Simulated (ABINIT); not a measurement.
# Diamond (Fd-3m, 2 atoms a cell): one start, several treatments of the self-energy, part 2 of 3

Aim: compare treatments of exchange, screening and correlation for the gap of Diamond (Fd-3m, 2 atoms a cell).

ABINIT 10.8.3.22 (patched build); PBE and many-body steps on it, plane waves. Known limits of the many-body steps: not at the basis limit; coarse k mesh.

So far. Step 5 (G0W0, Hybertsen-Louie plasmon pole): Against G0W0 in ABINIT (6×6×6 mesh, 37 bands, screening to 152.4 eV, Godby-Needs plasmon pole), the gap moves by +0.044 eV. Step 6 (G0W0, von der Linden-Horsch plasmon pole): Against G0W0 in ABINIT (6×6×6 mesh, 37 bands, screening to 152.4 eV, Godby-Needs plasmon pole), the gap moves by +0.029 eV.

## Step 7: G0W0, Engel-Farid plasmon pole

Level of this step: G0W0 on PBE, plane waves, norm-conserving pseudopotentials (ABINIT).

run.abi reads:

```
acell 3*1.0 Angstrom
rprim 
  -0.000000000000 1.783370000000 1.783370000000
  1.783370000000 -0.000000000000 1.783370000000
  1.783370000000 1.783370000000 0.000000000000
ntypat 1
znucl 6
natom 2
typat 1 1
xred 
  -0.000000000000 0.000000000000 0.000000000000
  0.250000000000 0.250000000000 0.250000000000
pp_dirpath "pseudos"
pseudos "C.upf"
ecut 37
ngkpt 6 6 6
nshiftk 1
shiftk 0 0 0
kptopt 1
chksymbreak 0
istwfk *1
occopt 1
irdwfk 1
optdriver 4
nband 37
gwcalctyp 0
ecutsigx 37
symsigma 1
nkptgw 2
kptgw 
  0.0000000000 0.0000000000 0.0000000000
  0.3333333333 0.3333333333 0.0000000000
bdgw 
  2 7
  3 6
ecuteps 5.6
irdscr 1
ppmodel 4
indata_prefix "in"
outdata_prefix "out"
tmpdata_prefix "tmp"
```

Run with:

```console
> abinit run.abi > log
```

The log of the run:

```text
.Version 10.8.3.22 of ABINIT. v10.8.2 released Aug 2026.

 Symmetries : space group Fd -3 m (#227); Bravais cF (face-center cubic)
[... echo of the input left out ...]
== DATASET  1 ==================================================================
-   mpi_nproc: 1, omp_nthreads: -1 (-1 if OMP is not activated)

--- !DatasetInfo
iteration_state: {dtset: 1, }
dimensions: {natom: 2, nkpt: 16, mband: 37, nsppol: 1, nspinor: 1, nspden: 1, mpw: 869, }
cutoff_energies: {ecut:  37.0, pawecutdg:  -1.0, }
[...]
Band     E0 <VxcDFT>   SigX SigC(E0)      Z dSigC/dE  Sig(E)    E-E0       E
[...]
5  14.500 -14.283  -8.788  -4.714   0.853  -0.172 -13.617   0.666  15.166
        6  18.110 -13.231  -7.036  -5.430   0.854  -0.171 -12.577   0.654  18.763

== END DATASET(S) ==============================================================
================================================================================

 -outvars: echo values of variables after computation  --------
           etotal      0.0000000000E+00
            nband          37
             nkpt          16
          spgroup         227
 [... the other variables as echoed above ...]

 Calculation completed.
```

Wall time 2.5 s (1 MPI rank of Arm Neoverse V2, shared host); peak memory 0.15 GiB.

This step gave:

- G0W0 gap on the points computed: 5.537 eV
- starting gap on the mesh: 4.207 eV
- k of the valence top: 0, 0, 0
- k of the conduction bottom: 0.3333, 0.3333, 0
- least direct G0W0 gap on the computed points: 7.457 eV

Against G0W0 in ABINIT (6×6×6 mesh, 37 bands, screening to 152.4 eV, Godby-Needs plasmon pole), the gap moves by +0.071 eV.

## Step 8: One-shot SEX

This step: one-shot SEX on PBE, plane waves, norm-conserving pseudopotentials.

Changes to run.abi since step 7:

```diff
@@ -25,3 +25,3 @@
 nband 37
-gwcalctyp 0
+gwcalctyp 6
 ecutsigx 37
@@ -37,3 +37,2 @@
 irdscr 1
-ppmodel 4
 indata_prefix "in"
```

Run with:

```console
> abinit run.abi > log
```

The log of the run:

```text
.Version 10.8.3.22 of ABINIT. v10.8.2 released Aug 2026.

 Symmetries : space group Fd -3 m (#227); Bravais cF (face-center cubic)
[... echo of the input left out ...]
== DATASET  1 ==================================================================
-   mpi_nproc: 1, omp_nthreads: -1 (-1 if OMP is not activated)

--- !DatasetInfo
iteration_state: {dtset: 1, }
dimensions: {natom: 2, nkpt: 16, mband: 37, nsppol: 1, nspinor: 1, nspden: 1, mpw: 869, }
cutoff_energies: {ecut:  37.0, pawecutdg:  -1.0, }
[...]
Band     E0 <VxcDFT>   SigX SigC(E0)      Z dSigC/dE  Sig(E)    E-E0       E
[...]
5  14.500 -14.283  -8.788   4.484   1.000   0.000  -4.303   9.980  24.480
        6  18.110 -13.231  -7.036   3.372   1.000   0.000  -3.664   9.567  27.677

== END DATASET(S) ==============================================================
================================================================================

 -outvars: echo values of variables after computation  --------
           etotal      0.0000000000E+00
            nband          37
             nkpt          16
          spgroup         227
 [... the other variables as echoed above ...]

 Calculation completed.
```

Run time: 1.4 s. Hardware: 1 MPI rank; peak memory 0.13 GiB.

This step gave:

```yaml
quasiparticle_gap_on_the_points_computed: 4.947 eV
starting_gap_on_the_mesh: 4.207 eV
k_of_the_valence_top: 0, 0, 0
k_of_the_conduction_bottom: 0.3333, 0.3333, 0
least_direct_quasiparticle_gap_on_the_computed_points: 7.507 eV
```

Against G0W0 in ABINIT (6×6×6 mesh, 37 bands, screening to 152.4 eV, Godby-Needs plasmon pole), the gap moves by −0.519 eV.

## Step 9: One-shot COHSEX

This step: one-shot COHSEX on PBE, plane waves, norm-conserving pseudopotentials.

Changes to run.abi since step 8:

```diff
@@ -25,3 +25,3 @@
 nband 37
-gwcalctyp 6
+gwcalctyp 7
 ecutsigx 37
```

Run with:

```console
> abinit run.abi > log
```

The log of the run:

```text
.Version 10.8.3.22 of ABINIT. v10.8.2 released Aug 2026.

 Symmetries : space group Fd -3 m (#227); Bravais cF (face-center cubic)
[... echo of the input left out ...]
== DATASET  1 ==================================================================
-   mpi_nproc: 1, omp_nthreads: -1 (-1 if OMP is not activated)

--- !DatasetInfo
iteration_state: {dtset: 1, }
dimensions: {natom: 2, nkpt: 16, mband: 37, nsppol: 1, nspinor: 1, nspden: 1, mpw: 869, }
cutoff_energies: {ecut:  37.0, pawecutdg:  -1.0, }
[...]
Band     E0 <VxcDFT>   SigX SigC(E0)      Z dSigC/dE  Sig(E)    E-E0       E
[...]
5  14.500 -14.283  -8.788  -6.709   1.000   0.000 -15.496  -1.214  13.286
        6  18.110 -13.231  -7.036  -7.222   1.000   0.000 -14.257  -1.027  17.083

== END DATASET(S) ==============================================================
================================================================================

 -outvars: echo values of variables after computation  --------
           etotal      0.0000000000E+00
            nband          37
             nkpt          16
          spgroup         227
 [... the other variables as echoed above ...]

 Calculation completed.
```

Wall time 1.5 s (1 MPI rank); peak memory 0.13 GiB.

Numbers from this step:

| Item | Value |
| --- | --- |
| quasiparticle gap on the points computed | 6.329 eV |
| starting gap on the mesh | 4.207 eV |
| k of the valence top | 0, 0, 0 |
| k of the conduction bottom | 0.3333, 0.3333, 0 |
| least direct quasiparticle gap on the computed points | 8.047 eV |

Against G0W0 in ABINIT (6×6×6 mesh, 37 bands, screening to 152.4 eV, Godby-Needs plasmon pole), the gap moves by +0.863 eV.

## Step 10: One-shot Hartree-Fock

This step: one-shot Hartree-Fock on PBE, plane waves, norm-conserving pseudopotentials.

Changes to run.abi since step 9:

```diff
@@ -24,4 +24,4 @@
 optdriver 4
-nband 37
-gwcalctyp 7
+nband 8
+gwcalctyp 5
 ecutsigx 37
@@ -35,4 +35,4 @@
   3 6
-ecuteps 5.6
-irdscr 1
+ixc_sigma 40
+fftgw 31
 indata_prefix "in"
```

Run with:

```console
> abinit run.abi > log
```

The log of the run:

```text
.Version 10.8.3.22 of ABINIT. v10.8.2 released Aug 2026.

 Symmetries : space group Fd -3 m (#227); Bravais cF (face-center cubic)
[... echo of the input left out ...]
== DATASET  1 ==================================================================
-   mpi_nproc: 1, omp_nthreads: -1 (-1 if OMP is not activated)

--- !DatasetInfo
iteration_state: {dtset: 1, }
dimensions: {natom: 2, nkpt: 16, mband: 8, nsppol: 1, nspinor: 1, nspden: 1, mpw: 869, }
cutoff_energies: {ecut:  37.0, pawecutdg:  -1.0, }
[...]
Band     E0 <VxcDFT>   SigX SigC(E0)      Z dSigC/dE  Sig(E)    E-E0       E
[...]
5  14.500 -14.283  -8.788   0.000   1.000   0.000  -8.788   5.495  19.995
        6  18.110 -13.231  -7.036   0.000   1.000   0.000  -7.036   6.195  24.305

== END DATASET(S) ==============================================================
================================================================================

 -outvars: echo values of variables after computation  --------
           etotal      0.0000000000E+00
            nband           8
             nkpt          16
          spgroup         227
 [... the other variables as echoed above ...]

 Calculation completed.
```

Elapsed: 1.4 s, on 1 MPI rank; peak memory 0.13 GiB.

Numbers from this step:

- quasiparticle gap on the points computed: 12.10 eV
- starting gap on the mesh: 4.207 eV
- k of the valence top: 0, 0, 0
- k of the conduction bottom: 0.3333, 0.3333, 0
- least direct quasiparticle gap on the computed points: 14.19 eV

Against G0W0 in ABINIT (6×6×6 mesh, 37 bands, screening to 152.4 eV, Godby-Needs plasmon pole), the gap moves by +6.629 eV.

## Step 11: Screening, 6×6×6 mesh, 37 bands, screening to 152.4 eV

This step: RPA screening on PBE, plane waves, norm-conserving pseudopotentials.

Changes to run.abi since step 10:

```diff
@@ -23,16 +23,14 @@
 irdwfk 1
-optdriver 4
-nband 8
-gwcalctyp 5
-ecutsigx 37
-symsigma 1
-nkptgw 2
-kptgw 
-  0.0000000000 0.0000000000 0.0000000000
-  0.3333333333 0.3333333333 0.0000000000
-bdgw 
-  2 7
-  3 6
-ixc_sigma 40
-fftgw 31
+optdriver 3
+nband 37
+ecuteps 5.6
+inclvkb 2
+awtr 1
+symchi 1
+gwcalctyp 2
+nfreqre 16
+freqremax 40 eV
+nfreqim 8
+spmeth 1
+nomegasf 120
 indata_prefix "in"
```

Run with:

```console
> abinit run.abi > log
```

The log of the run:

```text
.Version 10.8.3.22 of ABINIT. v10.8.2 released Aug 2026.

 Symmetries : space group Fd -3 m (#227); Bravais cF (face-center cubic)
[... echo of the input left out ...]
== DATASET  1 ==================================================================
-   mpi_nproc: 1, omp_nthreads: -1 (-1 if OMP is not activated)

--- !DatasetInfo
iteration_state: {dtset: 1, }
dimensions: {natom: 2, nkpt: 16, mband: 37, nsppol: 1, nspinor: 1, nspden: 1, mpw: 869, }
cutoff_energies: {ecut:  37.0, pawecutdg:  -1.0, }
electrons: {nelect:   8.00000000E+00, charge:   0.00000000E+00, occopt:   1.00000000E+00, tsmear:   1.00000000E-02, }

 SCREENING: Calculation of the susceptibility and dielectric matrices

 Based on a program developped by R.W. Godby, V. Olevano, G. Onida, and L. Reining.
 Incorporated in ABINIT by V. Olevano, G.-M. Rignanese, and M. Torrent.
.Using double precision arithmetic ; gwpc =  8

[... cell and pseudopotentials left out ...]
--------------------------------------------------------------------------------

 ==== K-mesh for the wavefunctions ====
 Number of points in the irreducible wedge :    16
[... list of points left out ...]
 Together with 48 symmetry operations and time-reversal symmetry
 yields   216 points in the full Brillouin Zone.

 ==== Q-mesh for the screening function ====
 Number of points in the irreducible wedge :    16
[... list of points left out ...]
 Together with 48 symmetry operations and time-reversal symmetry
 yields   216 points in the full Brillouin Zone.

 setmesh: FFT mesh size selected  =    20x   20x   20
          total number of points  =         8000

 vcoul_init : cutoff-mode = AUXILIARY_FUNCTION
 q-points for optical limit:   1
     1)      0.000010    0.000020    0.000030

- screening: taking advantage of time-reversal symmetry
- Maximum band index for partially occupied states nbvw = 4
- Remaining bands to be divided among processors   nbcw = 33
- Number of bands treated by each node ~33

 Number of electrons calculated from density =    8.0000; Expected =    8.0000
 average of density, n =  0.104505
 r_s =    1.3170
 omega_plasma =   31.1835 [eV]

 calculating chi0 at frequencies [eV] :
  1    0.000000E+00    0.000000E+00
  2    2.666667E+00    0.000000E+00
  3    5.333333E+00    0.000000E+00
[...]
23    0.000000E+00    7.941899E+01
 24    0.000000E+00    1.118228E+02

--------------------------------------------------------------------------------
  q-point number  1        q = ( 0.000000, 0.000000, 0.000000) [r.l.u.]
--------------------------------------------------------------------------------
[... chi0 elements left out ...]
  [... further frequencies ...]

 No. of calculated frequencies >  15, stop printing
 For q-point:  0.000010 0.000020 0.000030
  dielectric constant =   5.7656
  dielectric constant without local fields =   6.2010

  Average fulfillment of the sum rule on Im[epsilon] for q-point    1 :     75.84  [%]
[... wings left out ...]
  q-point number  2        q = ( 0.166667, 0.000000, 0.000000) [r.l.u.]
--------------------------------------------------------------------------------
[... chi0 elements left out ...]
  [... further frequencies ...]

 No. of calculated frequencies >  15, stop printing
  Average fulfillment of the sum rule on Im[epsilon] for q-point    2 :     93.29  [%]

 [... 14 further q-points ...]
```

Run time: 19 s. Hardware: 1 MPI rank; peak memory 0.15 GiB.

Numbers from this step:

```
ε∞ with local fields, on this mesh, along the program's q direction : 5.766
the same without local fields                                       : 6.201
plasma frequency                                                    : 31.18 eV
plane waves in the screening matrix                                 : 59
```

## Step 12: G0W0, contour deformation

This step: G0W0 on PBE, plane waves, norm-conserving pseudopotentials.

Changes to run.abi since step 11:

```diff
@@ -23,14 +23,16 @@
 irdwfk 1
-optdriver 3
+optdriver 4
 nband 37
+gwcalctyp 2
+ecutsigx 37
+symsigma 1
+nkptgw 2
+kptgw 
+  0.0000000000 0.0000000000 0.0000000000
+  0.3333333333 0.3333333333 0.0000000000
+bdgw 
+  2 7
+  3 6
 ecuteps 5.6
-inclvkb 2
-awtr 1
-symchi 1
-gwcalctyp 2
-nfreqre 16
-freqremax 40 eV
-nfreqim 8
-spmeth 1
-nomegasf 120
+irdscr 1
 indata_prefix "in"
```

Run with:

```console
> abinit run.abi > log
```

The log of the run:

```text
.Version 10.8.3.22 of ABINIT. v10.8.2 released Aug 2026.

 Symmetries : space group Fd -3 m (#227); Bravais cF (face-center cubic)
[... echo of the input left out ...]
== DATASET  1 ==================================================================
-   mpi_nproc: 1, omp_nthreads: -1 (-1 if OMP is not activated)

--- !DatasetInfo
iteration_state: {dtset: 1, }
dimensions: {natom: 2, nkpt: 16, mband: 37, nsppol: 1, nspinor: 1, nspden: 1, mpw: 869, }
cutoff_energies: {ecut:  37.0, pawecutdg:  -1.0, }
[...]
Band     E0 <VxcDFT>   SigX SigC(E0)      Z dSigC/dE  Sig(E)    E-E0       E
[...]
6  18.110 -13.231  -7.036  -5.267   0.835  -0.198 -12.456   0.775  18.885
        6   0.000   0.000   0.000  -0.002   0.000   0.000  -0.001  -0.001  -0.001

== END DATASET(S) ==============================================================
================================================================================

 -outvars: echo values of variables after computation  --------
           etotal      0.0000000000E+00
            nband          37
             nkpt          16
          spgroup         227
 [... the other variables as echoed above ...]

 Calculation completed.
```

Wall time 3.1 s (1 MPI rank); peak memory 0.16 GiB.

This step gave:

```yaml
g0w0_gap_on_the_points_computed: 5.487 eV
starting_gap_on_the_mesh: 4.207 eV
k_of_the_valence_top: 0, 0, 0
k_of_the_conduction_bottom: 0.3333, 0.3333, 0
least_direct_g0w0_gap_on_the_computed_points: 7.378 eV
```

Against G0W0 in ABINIT (6×6×6 mesh, 37 bands, screening to 152.4 eV, Godby-Needs plasmon pole), the gap moves by +0.021 eV.

(Part 2 of 3 ends here.)

[Paths, hosts, dates, memory and timing lines, banners, echoed tables and standing remarks are left out of the program output.]

[Logs are printed without paths, hosts, clocks, repeated set-up lines and the standing remarks that a program may print on its own settings, such as how far it seeks lower states.]

[Runs of the session that timed out or met a known fault of the program may be left out.]

[Hosts, paths, dates, database ids (printed as entryN), source tags and the programs' standing remarks are cut or masked in the printed files.]

[G0W0 gaps are taken among the corrected bands and points alone; a level outside them can change the order at an edge.]

[Where the unnamed code stands beside ABINIT at settings called matched, ABINIT's density can come from a denser mesh and the files from another edition; pairs whose starting gaps differed by over 0.03 eV were left out, so agreement reads better than it is.]
